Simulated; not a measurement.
# H_i (6-fold void) in CaWO4 (I4_1/a), charge +1, part 2 of 2

One charge state (+1) of a hydrogen interstitial in CaWO4 (I4_1/a), run in a cell of 144 host atoms with 1 H put in.

Plane-wave PAW DFT, PBEsol; relaxation and single points of a defect supercell at fixed charge in a uniform background.

So far. Step 2 (Geometry, PBEsol): Among the atoms that came to bonding distance: O126–H145 1.02 Å (from 2.09).

### 3. Single point

Level of this step: plane-wave PAW DFT, PBEsol; single point of a charged defect supercell on the structure relaxed with PBEsol.

This run also reports how far each state near the gap is spread.

qp1.point/input.yaml

```yaml
crystal:
  checkpoint: "../qp1.relax_smeared.run"
  host: checkpoint
total_charge: 1
basis:
  ecutwfc: 420
  xc_grid: 2
hamiltonian:
  xc: pbesol
kpoints:
  mp_grid: { grid: [1, 1, 1] }
scf:
  occupations: { method: fermi_dirac, width: 0.01 }
  max_iter: 80
output:
  forces: true
  eigenvalues: true
  charged_corrections:
    epsilon: [3.9, 3.9, 3.98]
    static_epsilon: [12.13, 12.13, 10.21]
    defect_position: [0.767532, 0.517532, 0.5]
  eigenstates: { localisation: true }
  populations: true
  band_densities: [{ bands: [v1, v1] }, { bands: [c1, c1] }]
  write_density: true
  write_potential: true
  volumetric_format: npy
  elf: true
checkpoint:
  read: "../qp1.relax_smeared.run"
  write: "../qp1.point.run"
  compress: false
  write_wavefunctions: false
  write_every: 100000
```

The run is started by

```
dft run input.yaml --threads 4 --pin off --max-ram 15073MiB --backend cpu --events-out ev --progress --plain --runs-dir out
```

Numbers of over 12 decimals in the logs are rounded to 6 here.

The log of the run:

```text
[...]
crystal.checkpoint: the structure is that of <dir>, a `relax` run, at its step 21: its result, under pbesol at a charge of 1 e; 145 atoms read, 0 with a starting moment; crystal.structure_sha256 for this input is
[...]
Crystal: 145 atoms, lattice volume = 1842.197 Å³
Basis set: ecut = 420 eV, 36007 PW (Γ), exchange–correlation on 180×180×270 points (8 copies of the dense FFT grid, shifted against one another)
Bands: 721, of which v1, the nominal top of the filled ones, is band 576 counted from 1 (575 counted from 0)
Symmetry: 1 space group operations
[...]
k-points: 1
[...]
SCF iter   1: F=—  HF=-343216.383050 eV  |F-HF|=—  |Δ(HF+E_count)|=         —  Δρ=7.81e-7  dr2=1.69e-8  ethr=4.62e-12  ⟨swp⟩=4.0  Hψ=1772  notcnv=0
[...]
SCF iter   2: F=-343216.383050 eV  HF=-343216.383050 eV  |F-HF|=3.14e-9  |Δ(HF+E_count)|=   4.66e-9  Δρ=5.13e-7  dr2=8.30e-9  ethr=1.46e-12  ⟨swp⟩=7.0  Hψ=3747  notcnv=0
SCF 1 converged in 2 iterations: F = -343216.383050 eV  dr2 = 8.30e-9
[...]
SCF converged after 2 iterations
Free energy (F): -343216.383050 eV
[...]
Internal energy: -343216.383050 eV  (E = F + TS)
E sigma→0 (E₀):  -343216.383050 eV
Fermi energy:    9.265129 eV
[...]
--- Forces (eV/Å), atoms counted from 1 ---
  atom   1  Ca    -0.00158579     0.00008344    -0.00009007
  atom   2  Ca    -0.00012671     0.00037416    -0.00121321
  [... 83 atoms left out ...]
  atom  86  Ca    -0.00248595     0.00188431     0.00052876
  [... 2 atoms left out ...]
  atom  89  O      0.00030905    -0.00327762     0.00141993
  [... 3 atoms left out ...]
  atom  93  O     -0.00127217    -0.00158531     0.00071833
  [... 2 atoms left out ...]
  atom  96  O     -0.00726310    -0.00559555     0.00477873
  [... 26 atoms left out ...]
  atom 123  W      0.00332086     0.00456233    -0.00116491
  atom 124  W      0.00238578     0.00445620     0.00205139
  [... 1 atom left out ...]
  atom 126  O     -0.00309011    -0.00546389     0.00845492
  [... 3 atoms left out ...]
  atom 130  O     -0.00110951    -0.00075580     0.00235603
  atom 131  O      0.00031806    -0.00088283    -0.00088228
  [... 13 atoms left out ...]
  atom 145  H      0.00541446     0.00476207    -0.00403553
  max |Σ_I F_I| component: 2.12e-5 eV/Å
[...]
F Makov-Payne    = n/a  (the rows are of the electrons' constant alone; dft place-levels tells what screens the charge)
[...]
--- Band table (eV) ---
[...]
--- Löwdin populations: 145 sites ---
  site symbol       q [e]
     0     Ca      8.3194
     1     Ca      8.3191
  [... 83 atoms left out ...]
    85     Ca      8.3187
  [... 2 atoms left out ...]
    88      O      6.7837
  [... 3 atoms left out ...]
    92      O      6.7511
  [... 2 atoms left out ...]
    95      O      6.6647
  [... 26 atoms left out ...]
   122      W     12.2552
   123      W     12.2425
  [... 1 atom left out ...]
   125      O      6.7530
  [... 3 atoms left out ...]
   129      O      6.7455
   130      O      6.7338
  [... 13 atoms left out ...]
   144      H      0.6570
  spilling = 0.007970 (of n_electrons = 1152.000000)
--- Band densities, each state counted as filled ---
  window                                       electrons  max residual (eV)  cut levels
  bands: [v1, v1]                               2.000000             2.8e-9           0
  bands: [c1, c1]                               2.000000             1.2e-5           0
```

It took 39 s on 4 threads of Arm Neoverse V1, shared host; peak memory 3.5 GiB; 2.5 min of CPU time.

States next to the filling edge at the first k-point, on the run's own zero (eigenstates.tsv). The participation number counts the atoms that a state is spread over, of 145; bands count from 0.

| spin | band | energy (eV) | occupation | participation | largest share on | share |
| --- | --- | --- | --- | --- | --- | --- |
| both | 570 | 7.291 | 2.00 | 45.2 | O104 | 0.06 |
| both | 571 | 7.309 | 2.00 | 43.3 | O44 | 0.06 |
| both | 572 | 7.320 | 2.00 | 50.5 | O107 | 0.05 |
| both | 573 | 7.331 | 2.00 | 57.0 | O81 | 0.04 |
| both | 574 | 7.439 | 2.00 | 87.6 | O84 | 0.02 |
| both | 575 | 7.441 | 2.00 | 82.5 | O77 | 0.02 |
| both | 576 | 11.084 | 0.00 | 3.8 | W64 | 0.48 |
| both | 577 | 11.392 | 0.00 | 4.6 | W64 | 0.44 |
| both | 578 | 11.544 | 0.00 | 23.2 | W124 | 0.17 |
| both | 579 | 11.653 | 0.00 | 17.4 | W124 | 0.20 |
| both | 580 | 11.690 | 0.00 | 18.9 | W135 | 0.18 |

Under PBEsol at the zone centre alone, the highest filled state is spread over 83 of 145 atoms, and the lowest empty one, 3.64 eV above it, is spread over 4 of 145 atoms.

Löwdin populations of the atoms near the centre, and their excess over far atoms of the same element, which can also hold differences between inequivalent host sites (the log counts sites from 0):

| atom | distance from the centre (Å) | electrons | excess |
| --- | --- | --- | --- |
| H145 | 1.08 | 0.657 | - |
| O126 | 1.79 | 6.753 | -0.006 |
| O89 | 1.88 | 6.784 | 0.025 |
| O93 | 2.05 | 6.751 | -0.008 |
| O130 | 2.12 | 6.745 | -0.014 |
| O131 | 2.34 | 6.734 | -0.025 |
| O96 | 2.35 | 6.665 | -0.095 |
| W123 | 2.51 | 12.255 | 0.009 |

Smooth density of the highest filled band in the ab plane at fractional z = 0.500, through the centre, with atoms of Ca and W and O and H within 0.45 Å of it.

Values in units of 1e-2 Å⁻³, 13 rows by 16 columns, each cell a mean:
```
0.0 0.0 0.0 0.0 0.0 0.0 0.4 0.2 0.0 0.0 0.0 0.0 0.0 0.1 0.4 0.1
0.1 0.0 0.0 0.0 0.0 0.0 0.1 0.6 0.1 0.0 0.0 0.0 0.1 0.0 0.1 0.4
0.0 0.0 0.0 0.0 0.7 1.0 0.0 0.1 0.0 0.0 0.0 0.0 1.3 2.4 0.1 0.1
0.0 0.3 0.3 0.0 0.1 0.3 0.0 0.0 0.0 0.3 0.2 0.0 0.1 0.5 0.0 0.0
0.1 0.0 0.3 0.3 0.0 0.0 0.0 0.0 0.0 0.0 0.2 0.2 0.0 0.0 0.0 0.0
3.4 0.5 0.0 0.0 0.0 0.0 0.0 0.0 0.9 0.1 0.0 0.0 0.0 0.0 0.0 0.1
0.2 0.2 0.0 0.0 0.0 0.0 0.1 0.0 0.1 0.0 0.0 0.0 0.0 0.0 0.0 0.0
0.0 0.0 0.0 0.0 0.0 0.0 0.2 0.2 0.0 0.0 0.0 0.0 0.0 0.0 0.1 0.0
0.0 0.0 0.0 0.0 0.2 0.2 0.1 0.4 0.1 0.0 0.0 0.0 0.0 0.0 0.0 0.1
0.0 0.1 0.1 0.0 0.7 1.4 0.0 0.0 0.0 0.1 0.1 0.0 0.1 0.2 0.0 0.0
0.0 0.2 0.3 0.2 0.0 0.0 0.0 0.0 0.0 0.2 0.3 0.1 0.0 0.0 0.0 0.0
0.5 0.0 0.0 0.1 0.0 0.0 0.0 0.0 1.0 0.1 0.1 0.1 0.0 0.0 0.0 0.0
0.7 0.1 0.0 0.0 0.0 0.0 0.0 0.0 1.4 0.3 0.0 0.0 0.0 0.0 0.0 0.0
```
Columns run along a (13.5 Å), rows up along b (13.5 Å). Atoms in or near the plane, at fractional coordinates: Ca at (0.13, 0.38), W at (0.38, 0.12), O at (0.30, 0.25), O at (0.04, 0.09), O at (0.12, 0.16), O at (0.46, 0.42), Ca at (0.13, 0.88), W at (0.37, 0.63), O at (0.30, 0.75), O at (0.04, 0.59), O at (0.12, 0.66), O at (0.47, 0.92), Ca at (0.61, 0.37), W at (0.88, 0.13) and more.

Smooth density of the lowest empty band in the ab plane at fractional z = 0.500, through the centre, with atoms of Ca and W and O and H within 0.45 Å of it.

Values in units of 1e-2 Å⁻³, 13 rows by 16 columns, each cell a mean:
```
0.0 0.0 0.0 0.0 0.0 0.0 0.0 0.0 0.0 0.0 0.0 0.0 0.0 0.0 0.0 0.0
0.0 0.0 0.0 0.0 0.0 0.0 0.0 0.0 0.0 0.0 0.0 0.0 0.0 0.0 0.0 0.0
0.0 0.0 0.0 0.0 0.0 0.0 0.0 0.0 0.0 0.0 0.0 0.0 0.0 0.1 0.0 0.0
0.0 0.0 0.0 0.0 0.0 0.0 0.0 0.0 0.0 0.0 0.0 0.0 0.0 0.0 0.1 0.0
0.0 0.0 0.0 0.0 0.0 0.0 0.0 0.0 0.0 0.0 0.0 0.0 0.0 0.2 0.4 0.1
0.0 0.0 0.0 0.0 0.0 0.0 0.0 0.0 0.0 0.0 0.1 0.2 0.0 0.2 0.1 0.0
0.0 0.0 0.0 0.0 0.0 0.0 0.0 0.0 0.0 0.0 0.1 0.8 0.3 0.1 0.1 0.1
0.5 0.1 0.1 0.0 0.0 0.0 0.0 0.0 0.0 0.0 0.0 0.1 0.1 0.3 5.9 3.1
0.2 0.1 0.2 0.1 0.0 0.0 0.0 0.0 0.0 0.0 0.0 0.0 0.0 0.0 2.1 2.8
0.0 0.0 0.0 0.0 0.0 0.0 0.0 0.0 0.0 0.0 0.0 0.0 0.1 0.2 0.0 0.1
0.0 0.0 0.0 0.0 0.0 0.0 0.1 0.0 0.0 0.0 0.0 0.0 0.0 0.1 0.1 0.0
0.0 0.0 0.0 0.0 0.0 0.1 0.0 0.0 0.0 0.0 0.0 0.0 0.0 0.1 0.2 0.0
0.0 0.0 0.0 0.0 0.0 0.0 0.0 0.0 0.0 0.0 0.0 0.0 0.0 0.0 0.0 0.0
```
Columns run along a (13.5 Å), rows up along b (13.5 Å). Atoms in or near the plane, at fractional coordinates: Ca at (0.13, 0.38), W at (0.38, 0.12), O at (0.30, 0.25), O at (0.04, 0.09), O at (0.12, 0.16), O at (0.46, 0.42), Ca at (0.13, 0.88), W at (0.37, 0.63), O at (0.30, 0.75), O at (0.04, 0.59), O at (0.12, 0.66), O at (0.47, 0.92), Ca at (0.61, 0.37), W at (0.88, 0.13) and more.

Valence density in the ab plane at fractional z = 0.500, through the centre, with atoms of Ca and W and O and H within 0.45 Å of it. It is the smooth field of the valence electrons, not physical close to the nuclei.

Ten even steps from '0' (0.0 e/Å³) to '9' (6.0 e/Å³), each cell a mean:
```
00000000000000000000000000000000000000
00023200000000023310012320000000002431
00159841000000014520015994100000002552
00026851000000001110002575100000000111
00000110001331000000000011000133100000
00000000001574100000000000000146410000
00002320000122100000001342000012210000
00002552000134410000000254100002552000
00000111000158762111000011000003877410
43100000000015774235410000000001477422
56300000000000121126620000000000011112
01100000000000000001110000000000000000
00000000000000000000000000000000000000
00023200000000024200012210000000001210
00159841000000025520027962000000001342
00026852000000001110014873000000000111
00000110001331000000000121000144200000
00000000001574100000000000000169710000
00002320000133100000000232000013310000
00002652000024410000000255200002431000
00000111000048773100000011100004876310
43100000000015774235410000000001577423
56200000000000121125630000000000012112
11100000000000000001110000000000000000
```
Columns run along a (13.5 Å), rows up along b (13.5 Å). Atoms in or near the plane, at fractional coordinates: Ca at (0.13, 0.38), W at (0.38, 0.12), O at (0.30, 0.25), O at (0.04, 0.09), O at (0.12, 0.16), O at (0.46, 0.42), Ca at (0.13, 0.88), W at (0.37, 0.63), O at (0.30, 0.75), O at (0.04, 0.59), O at (0.12, 0.66), O at (0.47, 0.92), Ca at (0.61, 0.37), W at (0.88, 0.13) and more.

From the caveats of place-levels on the PBEsol run of this state at the zone centre alone, each cut to its opening words:

- charge +1: it parts from the run at its places by a charge that spreads by about 2.6 Å along one vector (1.6 Å or more is wide), by its potential at epsilon [3.9, 3.9, [...]
- charge +1: its only k-point is the zone centre, where a defect's energies can be off by tenths of an eV or more

### 4. What came out

```json
{
  "charge": "+1",
  "total moment": "none, the run has no spin polarisation",
  "energy gained in the first finished relaxation of this state as set up": "13.31 eV, from the start as set up",
  "largest displacement from the places given at the start": "1.08 Å",
  "neighbours of H145": "O 1.02, O 1.64, Ca 2.36, W 2.49, O 2.50, O 2.60 Å",
  "highest filled state at the first k-point": "spread over 83 of 145 atoms",
  "lowest empty state at the first k-point": "3.64 eV above it, spread over 4 of 145 atoms"
}
```

What this shows: At charge +1 the cell relaxes by 13.31 eV from its start (a figure that depends in part on that start) in its first finished relaxation; after the last one (PBEsol) atoms stand up to 1.08 Å from the places given at the start; at the first k-point the highest filled state is spread over 83 of 145 atoms and the lowest empty one lies 3.64 eV above it. place-levels (PBEsol) holds charge +1 at 0 μB. The energy fell by 13.313 eV from the randomly displaced start; against the sites as typed, H145 ends farthest off, by 1.08 Å, once the mean shift is taken out. H145 ends 1.08 Å from where it was put, so the defect's name tells the start alone. Against a neutral run at the same places, place-levels reads the difference in charge as wide (2.56 Å where it is widest against the cell, wide from 1.64 Å); the carrier so read can be that of either run. What this leaves open: sampling at the zone centre alone can move energies of charged and open-shell states by tenths of an eV or more in cells of this size; PBEsol makes the gap too small and tends to spread out bound carriers; spin–orbit coupling, which can matter with heavy atoms, is left out.

[Logs are printed without paths, hosts, clocks, repeated set-up lines and the standing remarks that a program may print on its own settings, such as how far it seeks lower states.]

[Hosts, paths, dates, database ids (printed as entryN), source tags and the programs' standing remarks are cut or masked in the printed files.]

[A defect's name tells the site on which it was built; relaxed atoms can leave that site.]

[For some hosts the program warned that the k-mesh of the response run may be too coarse for force constants and the static dielectric constant; such warnings are not shown here.]
